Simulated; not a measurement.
# Zn_Na in NaYS2 (R-3m): charge-transition levels and formation energies

Charge states of Zn_Na in NaYS2 (R-3m), set against the band edges. Model: a cell of 24 host atoms with 1 Na taken out and 1 Zn put in.

Program: an electronic-structure code. Level of theory: place-levels on LDA runs: charge-transition levels and formation energies with image-charge correction and potential alignment at the atomic sites. Results are calculated unless marked as measured.

## 1. The starting structure

The cell holds 24 atoms: 5 Na, 6 Y, 12 S and 1 Zn. Cell: a = 7.795 Å, b = 11.692 Å, c = 6.833 Å, α = 73.4°, β = 73.4°, γ = 60.0°. It derives from NaYS2 (space group R-3m). Nearest the centre at fractional (0.500, 0.667, 0.000): Zn21 at 0.00 Å, S11 at 2.84 Å, S20 at 2.84 Å, S12 at 2.84 Å, S19 at 2.84 Å, S24 at 2.84 Å, S7 at 2.84 Å, Na17 at 3.90 Å.

Structure file:

```xyz
24
Lattice="-3.8974 6.7505 0.0000 -11.6922 0.0000 0.0000 -1.9487 1.1251 6.4523" Properties=species:S:1:pos:R:3 pbc="T T T"
Na    0.0000    0.0000    0.0000
Y    -3.8974    2.2502    3.2262
S    -5.8461    3.3752    4.7191
S    -1.9487    1.1251    1.7333
Na   -3.8974    0.0000    0.0000
Y    -7.7948    2.2502    3.2262
S    -9.7435    3.3752    4.7191
S    -5.8461    1.1251    1.7333
Na   -7.7948    0.0000    0.0000
Y   -11.6922    2.2502    3.2262
S   -13.6409    3.3752    4.7191
S    -9.7435    1.1251    1.7333
Na   -1.9487    3.3752    0.0000
Y    -5.8461    5.6254    3.2262
S    -7.7948    6.7505    4.7191
S    -3.8974    4.5003    1.7333
Na   -5.8461    3.3752    0.0000
Y    -9.7435    5.6254    3.2262
S   -11.6922    6.7505    4.7191
S    -7.7948    4.5003    1.7333
Zn   -9.7435    3.3752    0.0000
Y   -13.6409    5.6254    3.2262
S   -15.5896    6.7505    4.7191
S   -11.6922    4.5003    1.7333
```

The host's dielectric constants go in as inputs: (5.85, 5.85, 4.44) for the electrons alone, (15.32, 15.32, 9.12) with the ions, from a response run on this crystal (DFPT, PBEsol) at that run's own cell.

The cell's shortest repeat is 6.8 Å.

## 2. The runs of each charge state

A transition level is the Fermi level at which two charge states cost the same, so each charge needs its own total energy, at its own relaxed structure.

Random displacements of about 0.05 Å break the site symmetry at the start, so that the relaxation can reach a distorted minimum if there is one. Forces are taken at one point at (¼, ¼, ¼). The cell holds 1 electron fewer than the neutral one, with a uniform background that keeps it neutral on the whole.

One of the inputs; charge, spin and start change from state to state.

qp1.relax/input.yaml

```yaml
crystal:
  lattice:
    - [-1.94870097, 3.37524908, -1.0e-08]
    - [-3.89740193, 0.0, 0.0]
    - [-1.94870097, 1.12508304, 6.45233718]
  atoms:
    - { symbol: Na, position: [0.0, 0.0, 0.0] }
    - { symbol: "Y", position: [0.5, 0.5, 0.5] }
    - { symbol: S, position: [0.75620971, 0.75620971, 0.73137087] }
    - { symbol: S, position: [0.24379029, 0.24379029, 0.26862913] }
  supercell: [2, 3, 1]
  defects: [{ substitution: { at: 20, symbol: Zn } }]
total_charge: 1
basis:
  ecutwfc: 420
  xc_grid: 2
hamiltonian:
  xc: lda
kpoints:
  mp_grid: { grid: [1, 1, 1], shift: [0.25, 0.25, 0.25] }
scf:
  occupations: { method: fixed }
  max_iter: 100
output:
  forces: true
  charged_corrections: { epsilon: [5.85, 5.85, 4.44], static_epsilon: [15.32, 15.32, 9.12] }
relax:
  f_tol: 0.02
  max_steps: 80
  random_displacement: { amplitude: 0.05, seed: 485 }
checkpoint:
  write: "../qp1.relax.run"
  compress: false
  write_wavefunctions: true
  write_every: 100000
```

Launch:

```bash
$ dft run input.yaml --threads 8 --pin off --max-ram 13189MiB --backend cpu --events-out ev --progress --plain --runs-dir out
```

Defect states can disperse in a cell of this size, so the energy is taken again at a 2×2×2 shifted mesh, on the relaxed structure.

The run of this state that the levels use, under LDA:

qp1.point/input.yaml

```yaml
crystal:
  checkpoint: "../qp1.relax.run"
  host: checkpoint
total_charge: 1
basis:
  ecutwfc: 420
  xc_grid: 2
hamiltonian:
  xc: lda
kpoints:
  mp_grid: { grid: [2, 2, 2], shift: [0.5, 0.5, 0.5] }
scf:
  occupations: { method: fermi_dirac, width: 0.01 }
  max_iter: 100
output:
  forces: true
  eigenvalues: true
  charged_corrections:
    epsilon: [5.85, 5.85, 4.44]
    static_epsilon: [15.32, 15.32, 9.12]
    defect_position: [0.5, 0.666667, 0.0]
  eigenstates: { localisation: true }
  populations: true
  band_densities: [{ bands: [v1, v1] }, { bands: [c1, c1] }]
  write_density: true
  write_potential: true
  volumetric_format: npy
checkpoint:
  write: "../qp1.point.run"
  compress: false
  write_wavefunctions: false
  write_every: 100000
```

Relaxations under LDA at one point at (¼, ¼, ¼); times on 8 threads of Arm Neoverse V2, shared host:

| charge | moment (μB) | occupations | outcome | steps | largest displacement against the far atoms (Å) | time |
| --- | --- | --- | --- | --- | --- | --- |
| 0 | 1 | fixed | converged | 5 | 0.17 | 10 s |
| +1 | 0 | fixed | converged | 15 | 1.05 | 16 s |

Single points under LDA at a 2×2×2 shifted mesh; times on 8 threads of Arm Neoverse V2, shared host:

| charge | moment (μB) | occupations | outcome | time |
| --- | --- | --- | --- | --- |
| 0 | 1 | fermi-dirac | converged | 18 s |
| +1 | 0 | fermi-dirac | converged | 6.2 s |

Distances (Å) from Zn21 to the nearest atoms after relaxation with LDA:

| charge | moment (μB) | 1. | 2. | 3. | 4. | 5. | 6. |
| --- | --- | --- | --- | --- | --- | --- | --- |
| 0 | 1 | S 2.70 | S 2.70 | S 2.73 | S 2.75 | S 2.75 | S 2.78 |
| +1 | 0 | S 2.27 | S 2.28 | S 2.30 | Na 3.25 | Na 3.27 | Y 3.27 |

## 3. place-levels, LDA, a 2×2×2 shifted mesh

A charged cell interacts with its images and the background, and its potential has another zero than the host's. place-levels removes the first by a point-charge model, screened by the static dielectric constant since the ions have relaxed around the charge, and the second by comparing potentials at atoms far from the defect.

The host is a run of the defect-free crystal in the same cutoffs, grids and k-points, so that basis and sampling errors cancel in part in the differences. Its band edges come from a run of the primitive cell that searches the zone for them. The host is run in a cell of 12 atoms on a matching mesh. Chemical potentials are energies per atom of Na (bcc) and Zn (hcp), run with the same functional and cutoff.

levels.point.yaml

```yaml
host:
  run: host.point.run
  levels_from: { run: edges.point.run }
states: [q0_M1.point.run, qp1.point.run]
geometry_from:
  q0_M1.point.run: q0_M1.relax.run
  qp1.point.run: qp1.relax.run
  host.point.run: host.relax.run
chemical_potentials:
  Na:
    energy: -1466.60663
    dataset: "<sha256 of the dataset>"
  Zn:
    energy: -3246.255129
    dataset: "<sha256 of the dataset>"
epsilon: [5.85, 5.85, 4.44]
static_epsilon: [15.32, 15.32, 9.12]
vertical:
  - { from: qp1.point.run, to: qp1.point_neutral.run }
```

Launch:

```bash
$ dft place-levels levels.point.yaml -- --threads 8 --pin off --max-ram 13189MiB
```

Numbers of over 12 decimals in the logs are rounded to 6 here.

The log of the run:

```text
[... repeated set-up lines and file paths are left out, and long positions are rounded to six places ...]
(+1/0) 1.991 eV above the valence edge, 0.004 eV under the conduction edge
formation energy of charge +1: +1.059 eV with the Fermi level at the valence edge
formation energy of charge 0: +3.050 eV with the Fermi level at the valence edge
vertical +1 to 0: no energy, since no alignment is typed
  the change from vertical[0].from (qp1.point.run) to vertical[0].to (qp1.point_neutral.run): by its potential at epsilon [5.85, 5.85, 4.44] it stands at 0.673 0.597 0.503, with an rms radius of about 3.7 Å (1.9 2.8 1.6 Å across the planes of the cell's [...]
  edges by lda of host.levels_from (edges.point.run), its mesh sampled to repeats of 31.18 Å (the valence edge +0.222 eV and the conduction edge -0.209 eV from those of the host's own run), gap 1.994 eV; the host is sampled to repeats of 17.56 Å
  the defect's cells are sampled to repeats of 17.56 Å, like sampling
  charge +1: -43538.1831 eV with its correction of +0.312 eV, at epsilon [15.32, 15.32, 9.12], aligned at sites: +0.1164 eV, mean over 17 atomic sites at or beyond 3.42 Å from the defect at [0.5000, 0.6667, 0.0000], with +0.000000 for the charge's moments and [...]
  charge 0: +0.000 eV for its dipole among its images, +0.000 omitted
  of states[1] (qp1.point.run): it parts from the run at its places by a charge that spreads by about 1.9 Å along one vector (1.2 Å or more is wide), by its potential at epsilon [5.85, 5.85, 4.44], taken for that of held ions (one typed too small widens it), [...]
  of states[0] (q0_M1.point.run): its alignment with the host at atomic sites is doubtful: the mean over the far sites moves by +0.0538 eV from their farther parts to their nearer, more than 0.05 eV. [...]
  of vertical[0].from (qp1.point.run): its displacements don't fall off away from the defect: farther atoms stand 0.052 Å off the host's places. [...]
  of vertical[0].to (qp1.point_neutral.run): its displacements don't fall off away from the defect: farther atoms stand 0.052 Å off the host's places. [...]
```

Wall time 0.15 s (8 threads of Arm Neoverse V2, shared host).

Under LDA the gap is 1.99 eV, (+1/0) 1.99 eV.

Levels between the charges placed, in eV above the valence top:

|  | gap (eV) | (+1/0) |
| --- | --- | --- |
| LDA | 1.99 | 1.99 |

Corrections by state:

| charge | moment (μB) | image terms and alignment (eV) | band filling (eV) | ε used | over the lowest of its charge, as the program ranks them, band filling apart (eV) |
| --- | --- | --- | --- | --- | --- |
| +1 | 0.0 | 0.312 | - | principal values (9.12, 15.32, 15.32) | 0.000 |
| 0 | 1.0 | 0.000 | - | - | 0.000 |

The charged structures listed were also run neutral, and place-levels reads from each pair, by the potential or the spins, how wide the charge is by which they differ; that can be the carrier of either run.

| charge | rms radius (Å) | spread where it is widest against the cell (Å) | wide from (Å) | reading |
| --- | --- | --- | --- | --- |
| +1 | 3.7 | 1.90 | 1.15 | wide |

The neutral runs of these pairs need not share the spin of the lowest neutral state, and very wide values only mean spread over the cell.

From the program's caveats on the states, each cut to its opening words:

- charge +1: it parts from the run at its places by a charge that spreads by about 1.9 Å along one vector (1.2 Å or more is wide), by its potential at epsilon [5.85, 5.85, [...]
- charge +1: its displacements don't fall off away from the defect: farther atoms stand 0.052 Å off the host's places
- charge 0 (1 μB): its alignment with the host at atomic sites is doubtful: the mean over the far sites moves by +0.0538 eV from their farther parts to their nearer, more than [...]
- charge 0 (1 μB): its sublattices stand up to 0.0197 Å off the host's, which by the two runs' forces adds about -0.01 eV to its energy against the host's, and moves the band [...]
- charge 0 (1 μB): its displacements don't fall off away from the defect: farther atoms stand 0.031 Å off the host's places
- charge 0 (1 μB): it set out from the moments of a save, which an earlier run chose
- charge 0 (1 μB): its moments are held at its close (magnetization.spin_locking), by a field of 0.158 eV a Bohr magneton, and its energy and levels are of the state that this [...]

Chemical potentials of the elements' reference phases, run alike. Formation energies (elemental references), with the Fermi level at the valence top and at the conduction bottom (gap 1.99 eV):

| charge | at valence top (eV) | at conduction bottom (eV) | correction included (eV) |
| --- | --- | --- | --- |
| +1 | 1.06 | 3.05 | 0.31 |
| 0 | 3.05 | 3.05 | 0.00 |

(Fermi level (eV), lowest formation energy (eV)): (0.00, 1.06), (0.18, 1.24), (0.36, 1.42), (0.54, 1.60), (0.72, 1.78), (0.91, 1.97), (1.09, 2.15), (1.27, 2.33), (1.45, 2.51), (1.63, 2.69), (1.81, 2.87), (1.99, 3.05)

## 4. The same at the relaxations' own k-points

The relaxations' own energies give the levels at their sampling, for comparison.

levels.relax_mesh.yaml

```yaml
host:
  run: host.relax.run
  levels_from: { run: edges.relax.run }
states: [q0_M1.relax.run, qp1.relax.run]
chemical_potentials:
  Na:
    energy: -1466.60663
    dataset: "<sha256 of the dataset>"
  Zn:
    energy: -3246.255129
    dataset: "<sha256 of the dataset>"
```

Launch:

```bash
$ dft place-levels levels.relax_mesh.yaml -- --threads 8 --pin off --max-ram 13189MiB
```

The log of the run:

```text
(+1/0) 1.880 eV above the valence edge, 0.114 eV under the conduction edge
formation energy of charge +1: +1.076 eV with the Fermi level at the valence edge
formation energy of charge 0: +2.957 eV with the Fermi level at the valence edge
  edges by lda of host.levels_from (edges.relax.run), its mesh sampled to repeats of 31.18 Å (the valence edge +0.214 eV and the conduction edge -0.568 eV from those of the host's own run), gap 1.994 eV; the host is sampled to repeats of 8.78 Å
[... the lines on each state left out ...]
```

Run time: 0.08 s. Hardware: 8 threads.

Levels between neighbouring charges, in eV above the valence top:

|  | gap (eV) | (+1/0) |
| --- | --- | --- |
| one point at (¼, ¼, ¼) | 1.99 | 1.88 |
| a 2×2×2 shifted mesh | 1.99 | 1.99 |

Going from one point at (¼, ¼, ¼) to a 2×2×2 shifted mesh moves the levels that carry no band-filling term by up to 0.11 eV and formation energies against the elements by up to 0.09 eV.

## 5. Placing the levels, LDA, potentials hard PAW

The energy is taken again at a 2×2×2 shifted mesh, on the same structure.

qp1.s0/input.yaml

```yaml
crystal:
  checkpoint: "../qp1.relax.run"
  host: checkpoint
total_charge: 1
basis:
  ecutwfc: 420
  xc_grid: 2
hamiltonian:
  xc: lda
  pseudopotentials: { kind: paw, source: dft }
kpoints:
  mp_grid: { grid: [2, 2, 2], shift: [0.5, 0.5, 0.5] }
scf:
  occupations: { method: fermi_dirac, width: 0.01 }
  max_iter: 100
output:
  forces: true
  eigenvalues: true
  charged_corrections:
    epsilon: [5.85, 5.85, 4.44]
    static_epsilon: [15.32, 15.32, 9.12]
    defect_position: [0.5, 0.666667, 0.0]
checkpoint:
  write: "../qp1.s0.run"
  compress: false
  write_wavefunctions: false
  write_every: 100000
```

Run time: 6.5 s. Hardware: 8 threads; peak memory 1.6 GiB; 49 s of CPU time.

levels.s0.yaml

```yaml
host:
  run: host.s0.run
states: [q0_M1.s0.run, qp1.s0.run]
geometry_from:
  q0_M1.s0.run: q0_M1.relax.run
  qp1.s0.run: qp1.relax.run
  host.s0.run: host.relax.run
```

Launch:

```bash
$ dft place-levels levels.s0.yaml -- --threads 8 --pin off --max-ram 13189MiB
```

The log of the run:

```text
(+1/0) 1.990 eV above the valence edge, 0.011 eV under the conduction edge
  edges by lda, gap 2.001 eV; the host is sampled to repeats of 17.56 Å
[... the lines on each state left out ...]
```

Run time: 0.09 s. Hardware: 8 threads.

Under LDA the gap is 2.00 eV, (+1/0) 1.99 eV.

## 6. Placing the levels, LDA, potentials hard PAW

qp1.s1/input.yaml, as its differences from qp1.s0/input.yaml of step 5:

```diff
@@ -5,3 +5,3 @@
 basis:
-  ecutwfc: 420
+  ecutwfc: 600
   xc_grid: 2
@@ -23,3 +23,3 @@
 checkpoint:
-  write: "../qp1.s0.run"
+  write: "../qp1.s1.run"
   compress: false
```

It took 9.7 s on 8 threads; peak memory 2.4 GiB; 73 s of CPU time.

levels.s1.yaml

```yaml
host:
  run: host.s1.run
states: [q0_M1.s1.run, qp1.s1.run]
geometry_from:
  q0_M1.s1.run: q0_M1.relax.run
  qp1.s1.run: qp1.relax.run
  host.s1.run: host.relax.run
```

Launch:

```bash
$ dft place-levels levels.s1.yaml -- --threads 8 --pin off --max-ram 13189MiB
```

The log of the run:

```text
(+1/0) 1.994 eV above the valence edge, 0.006 eV under the conduction edge
  edges by lda, gap 2.000 eV; the host is sampled to repeats of 17.56 Å
[... the lines on each state left out ...]
```

Run time: 0.09 s. Hardware: 8 threads.

Under LDA the gap is 2.00 eV, (+1/0) 1.99 eV; the stage before (LDA) gave a gap of 2.00 eV and levels within 0.00 eV of these.

## 7. Levels against the band edges, LDA, potentials hard PAW

qp1.s2/input.yaml, as its differences from qp1.s1/input.yaml of step 6:

```diff
@@ -5,3 +5,3 @@
 basis:
-  ecutwfc: 600
+  ecutwfc: 800
   xc_grid: 2
@@ -23,3 +23,3 @@
 checkpoint:
-  write: "../qp1.s1.run"
+  write: "../qp1.s2.run"
   compress: false
```

Run time: 15 s. Hardware: 8 threads; peak memory 3.5 GiB.

levels.s2.yaml

```yaml
host:
  run: host.s2.run
  levels_from: { run: edges.s2.run }
states: [q0_M1.s2.run, qp1.s2.run]
geometry_from:
  q0_M1.s2.run: q0_M1.relax.run
  qp1.s2.run: qp1.relax.run
  host.s2.run: host.relax.run
```

Launch:

```bash
$ dft place-levels levels.s2.yaml -- --threads 8 --pin off --max-ram 13189MiB
```

The log of the run:

```text
(+1/0) 1.990 eV above the valence edge, 0.005 eV under the conduction edge
  edges by lda of host.levels_from (edges.s2.run), its mesh sampled to repeats of 31.18 Å (the valence edge +0.222 eV and the conduction edge -0.209 eV from those of the host's own run), gap 1.995 eV; the host is sampled to repeats of 17.56 Å
[... the lines on each state left out ...]
```

Elapsed: 0.12 s, on 8 threads.

Under LDA the gap is 2.00 eV, (+1/0) 1.99 eV; the stage before (LDA) gave a gap of 2.00 eV and levels within 0.00 eV of these.

[end of part 1 of 2]

[Logs are printed without paths, hosts, clocks, repeated set-up lines and the standing remarks that a program may print on its own settings, such as how far it seeks lower states.]

[Hosts, paths, dates, database ids (printed as entryN), source tags and the programs' standing remarks are cut or masked in the printed files.]

[Where a table of states has a column of steps, it counts the stored structures, which are thinned; the runs took as many ionic steps or more.]

[A defect's name tells the site on which it was built; relaxed atoms can leave that site.]

[For some hosts the program warned that the k-mesh of the response run may be too coarse for force constants and the static dielectric constant; such warnings are not shown here.]
